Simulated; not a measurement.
# Tuning the hybrid under G0W0: BrNO (P2_1/c), part 2 of 2

Wanted: the sensitivity of G0W0 for BrNO (P2_1/c) to the exact-exchange fraction.

G0W0 on a series of starts, plane waves, PAW. Known limits of the many-body steps: not at the basis limit; no spin-orbit coupling; coarse k mesh.

So far. Step 5 (Start PBE with 50 % screened exact exchange): Against the run with 2×2×2 mesh, 1002 empty bands, screening to 140 eV, PAW set soft_1 files on PBE with 40 % screened exact exchange, the gap moves by +0.16 eV, while the start moved by +0.48 eV.

**6. Start PBE with 60 % screened exact exchange**

This step: G0W0 on PBE with a share 0.6 of screened exact exchange (omega 0.2078 1/A), plane waves, PAW; PAW set soft_1.

input.yaml

```yaml
crystal:
  lattice:
    - [6.492868, 0.0, 0.0]
    - [0.0, 6.261619, 0.0]
    - [-4.509926, 0.0, 6.5524]
  atoms:
    - { symbol: Br, position: [0.8149301451, 0.6530081721, 0.069303501] }
    - { symbol: Br, position: [0.1850698549, 0.1530081721, 0.430696499] }
    - { symbol: Br, position: [0.1850698549, 0.3469918279, 0.930696499] }
    - { symbol: Br, position: [0.8149301451, 0.8469918279, 0.569303501] }
    - { symbol: "N", position: [0.7535491535, 0.1760575919, 0.3784998518] }
    - { symbol: "N", position: [0.2464508465, 0.6760575919, 0.1215001482] }
    - { symbol: "N", position: [0.2464508465, 0.8239424081, 0.6215001482] }
    - { symbol: "N", position: [0.7535491535, 0.3239424081, 0.8784998518] }
    - { symbol: O, position: [0.7293037313, 0.3212916127, 0.4494705311] }
    - { symbol: O, position: [0.2706962687, 0.8212916127, 0.0505294689] }
    - { symbol: O, position: [0.2706962687, 0.6787083873, 0.5505294689] }
    - { symbol: O, position: [0.7293037313, 0.1787083873, 0.9494705311] }
kpoints:
  mp_grid: { grid: [2, 2, 2] }
hamiltonian:
  xc:
    exchange: pbe
    correlation: pbe
    exx: { coeff: 0.6, omega: 0.2078 }
  pseudopotentials: { kind: paw, paw: { folder: soft_1 } }
scf:
  occupations: { method: fixed }
gw:
  n_empty_bands: 1002
  ecut_chi: 140.0
  qp_bands: [v4, c4]
  qp_kpoints: band_edges
  screening: { model: contour_deformation }
```

The run is started by

```console
$ dft run input.yaml --threads 2 --pin off --max-ram 92160MiB --backend cuda --events-out ev --progress --plain --runs-dir out --devices 1 --max-vram 13GiB
```

Numbers of over 12 decimals in the logs are rounded to 6 here.

The log of the run:

```text
GPUs: using 1 of 1 available (devices: 1).
[...]
GPU FFT provider: cuFFT
GPU libraries: cuBLAS 13.8.2, cuFFT 12.4.0, cuSOLVER 12.3.4
Crystal: 12 atoms, lattice volume = 266.393 Å³
Basis set: ecut = 420 eV, 5195 PW (Γ)
Bands: 48, of which v1, the nominal top of the filled ones, is band 36 counted from 1 (35 counted from 0)
Symmetry: 4 space group operations
[...]
k-points: 8
[...]
0    39      3.5549   -11.5477    -3.4370   -15.4398  0.7789     4.0132     4.0100  root
     0    40      3.7360   -11.9242    -3.6639   -15.9958  0.7689     4.1466     4.1437  root
[...]
7    37      3.3607   -11.3153    -3.7384   -15.4424  0.7694     3.7521     3.7494  root
     7    38      3.3607   -11.3153    -3.7384   -15.4424  0.7694     3.7521     3.7494  root
     7    39      3.9256   -11.5536    -3.6610   -15.5926  0.7680     4.3063     4.3036  root
     7    40      3.9256   -11.5536    -3.6610   -15.5926  0.7680     4.3063     4.3036  root
[key lines of the parts left out:]
Free energy (F): -14937.175667 eV
Fermi energy:    -0.994286 eV
```

Elapsed: 2.7 min, on 1 × NVIDIA H100 80GB HBM3 (shared by 6 runs) with 2 threads of AMD EPYC 7R13 (Zen 3), shared host; peak memory 3 GiB.

Numbers from this step:

```
bands summed                                 : 1038
RPA ε∞ on this mesh (eigenvalues)            : 2.087, 2.783, 2.793
plane waves in the screening matrix          : 993
G0W0 gap on the mesh                         : 4.552 eV
k of the valence top                         : 0, 0, 0
k of the conduction bottom                   : 0, 0, 0
starting gap on the mesh                     : 4.165 eV
least direct G0W0 gap on the computed points : 4.552 eV
```

Against the run with 2×2×2 mesh, 1002 empty bands, screening to 140 eV, PAW set soft_1 files on PBE with 50 % screened exact exchange, the gap moves by +0.14 eV, while the start moved by +0.49 eV.

**7. Start PBE with 75 % screened exact exchange**

This step: G0W0 on PBE with a share 0.75 of screened exact exchange (omega 0.2078 1/A), plane waves, PAW; PAW set soft_1.

Edit input.yaml of step 6 so:

```diff
@@ -24,3 +24,3 @@
     correlation: pbe
-    exx: { coeff: 0.6, omega: 0.2078 }
+    exx: { coeff: 0.75, omega: 0.2078 }
   pseudopotentials: { kind: paw, paw: { folder: soft_1 } }
```

The log of the run:

```text
GPUs: using 1 of 1 available (devices: 1).
[...]
GPU FFT provider: cuFFT
GPU libraries: cuBLAS 13.8.2, cuFFT 12.4.0, cuSOLVER 12.3.4
Crystal: 12 atoms, lattice volume = 266.393 Å³
Basis set: ecut = 420 eV, 5195 PW (Γ)
Bands: 48, of which v1, the nominal top of the filled ones, is band 36 counted from 1 (35 counted from 0)
Symmetry: 4 space group operations
[...]
k-points: 8
[...]
0    39      3.8545   -11.2697    -3.2764   -14.7793  0.8021     4.0884     4.0878  root
     0    40      4.0804   -11.5720    -3.5174   -15.2231  0.7919     4.2143     4.2140  root
[...]
7    37      3.7099   -11.0235    -3.5235   -14.6743  0.7942     3.8374     3.8371  root
     7    38      3.7099   -11.0235    -3.5235   -14.6743  0.7942     3.8374     3.8371  root
     7    39      4.2522   -11.8819    -3.3981   -15.4806  0.7937     4.4533     4.4528  root
     7    40      4.2522   -11.8819    -3.3981   -15.4806  0.7937     4.4533     4.4528  root
[key lines of the parts left out:]
Free energy (F): -14940.170334 eV
Fermi energy:    -1.449118 eV
```

The job ended after 2.5 min (1 × NVIDIA H100 80GB HBM3 (shared by 6 runs) with 2 threads; peak memory 3 GiB; 2.8 min of CPU time).

This step gave:

* bands summed: 1038
* RPA ε∞ on this mesh (eigenvalues): 1.992, 2.568, 2.612
* plane waves in the screening matrix: 993
* G0W0 gap on the mesh: 4.733 eV
* k of the valence top: 0, -0.5, 0
* k of the conduction bottom: 0, 0, 0
* starting gap on the mesh: 4.934 eV
* least direct G0W0 gap on the computed points: 4.734 eV

Against the run with 2×2×2 mesh, 1002 empty bands, screening to 140 eV, PAW set soft_1 files on PBE with 60 % screened exact exchange, the gap moves by +0.18 eV, while the start moved by +0.77 eV.

**8. The series**

All with 2×2×2 mesh, 1002 empty bands, screening to 140 eV, PAW set soft_1 files. The hybrids mix exact exchange into PBE, at short range alone; the row at zero is PBE. Times are wall times on 1 × NVIDIA H100 80GB HBM3 (shared by 6 runs) with 2 threads of AMD EPYC 7R13 (Zen 3), shared host, good to a factor of about two.

```tsv
exact-exchange fraction	starting gap (eV)	G0W0 gap (eV)	shift (eV)	mean RPA ε∞	time
0	1.48	3.27	+1.79	4.02	29 s
0.35	2.97	4.17	+1.20	2.93	2.5 min
0.4	3.20	4.26	+1.06	2.84	2.4 min
0.5	3.67	4.41	+0.74	2.68	2.5 min
0.6	4.17	4.55	+0.39	2.55	2.7 min
0.75	4.93	4.73	−0.20	2.39	2.5 min
```

How the two edges are built up, in eV (the quasiparticle level is the starting level plus Σx plus Σc less Vxc):

```tsv
run	edge	start	Σx	Σc	Vxc	Z	QP
PBE	valence top	0.68	-19.82	2.47	-16.53	0.67	-0.15
PBE	conduction bottom	2.15	-12.42	-4.59	-17.98	0.62	3.12
PBE with 75 % screened exact exchange	valence top	-1.47	-19.81	1.47	-18.75	0.82	-1.06
PBE with 75 % screened exact exchange	conduction bottom	3.49	-11.02	-3.37	-14.58	0.80	3.67
```

For a hybrid start, Vxc holds its share of exact exchange. Where G0W0 reorders the edges (PBE with 75 % screened exact exchange), the two states listed lie further apart at the start than the starting gap.

**9. Outcome**

```json
{
  "PBE": "start 1.48 eV, G0W0 3.27 eV",
  "PBE with 35 % screened exact exchange": "start 2.97 eV, G0W0 4.17 eV",
  "PBE with 40 % screened exact exchange": "start 3.20 eV, G0W0 4.26 eV",
  "PBE with 50 % screened exact exchange": "start 3.67 eV, G0W0 4.41 eV",
  "PBE with 60 % screened exact exchange": "start 4.17 eV, G0W0 4.55 eV",
  "PBE with 75 % screened exact exchange": "start 4.93 eV, G0W0 4.73 eV",
  "known limits": "not at the basis limit; no spin-orbit coupling; coarse k mesh"
}
```

From 0 to 0.75 the starting gap changes by +3.45 eV and the G0W0 gap by +1.46 eV, while the mean ε∞ goes from 4.02 to 2.39. Bands and cutoff are finite, so the gap is not at the basis limit. The miss can reach some tenths of an eV and take either sign; the mesh is an error of its own. The 2×2×2 mesh is coarse for this cell (its supercell is 13 Å along the shortest edge). The RPA ε∞ on it, from the PBE start, is 3.12, 4.17 and 4.78; such meshes misread the long-range screening, most where the gap is narrow. The many-body steps are scalar-relativistic: spin-orbit coupling is not in them.

[Paths, hosts, dates, memory and timing lines, banners, echoed tables and standing remarks are left out of the program output.]

[Logs are printed without paths, hosts, clocks, repeated set-up lines and the standing remarks that a program may print on its own settings, such as how far it seeks lower states.]

[Runs of the session that timed out or met a known fault of the program may be left out.]

[Cells called generated may have been cut or substituted from an entry of the Crystallography Open Database or the Materials Project.]

[Hosts, paths, dates, database ids (printed as entryN), source tags and the programs' standing remarks are cut or masked in the printed files.]
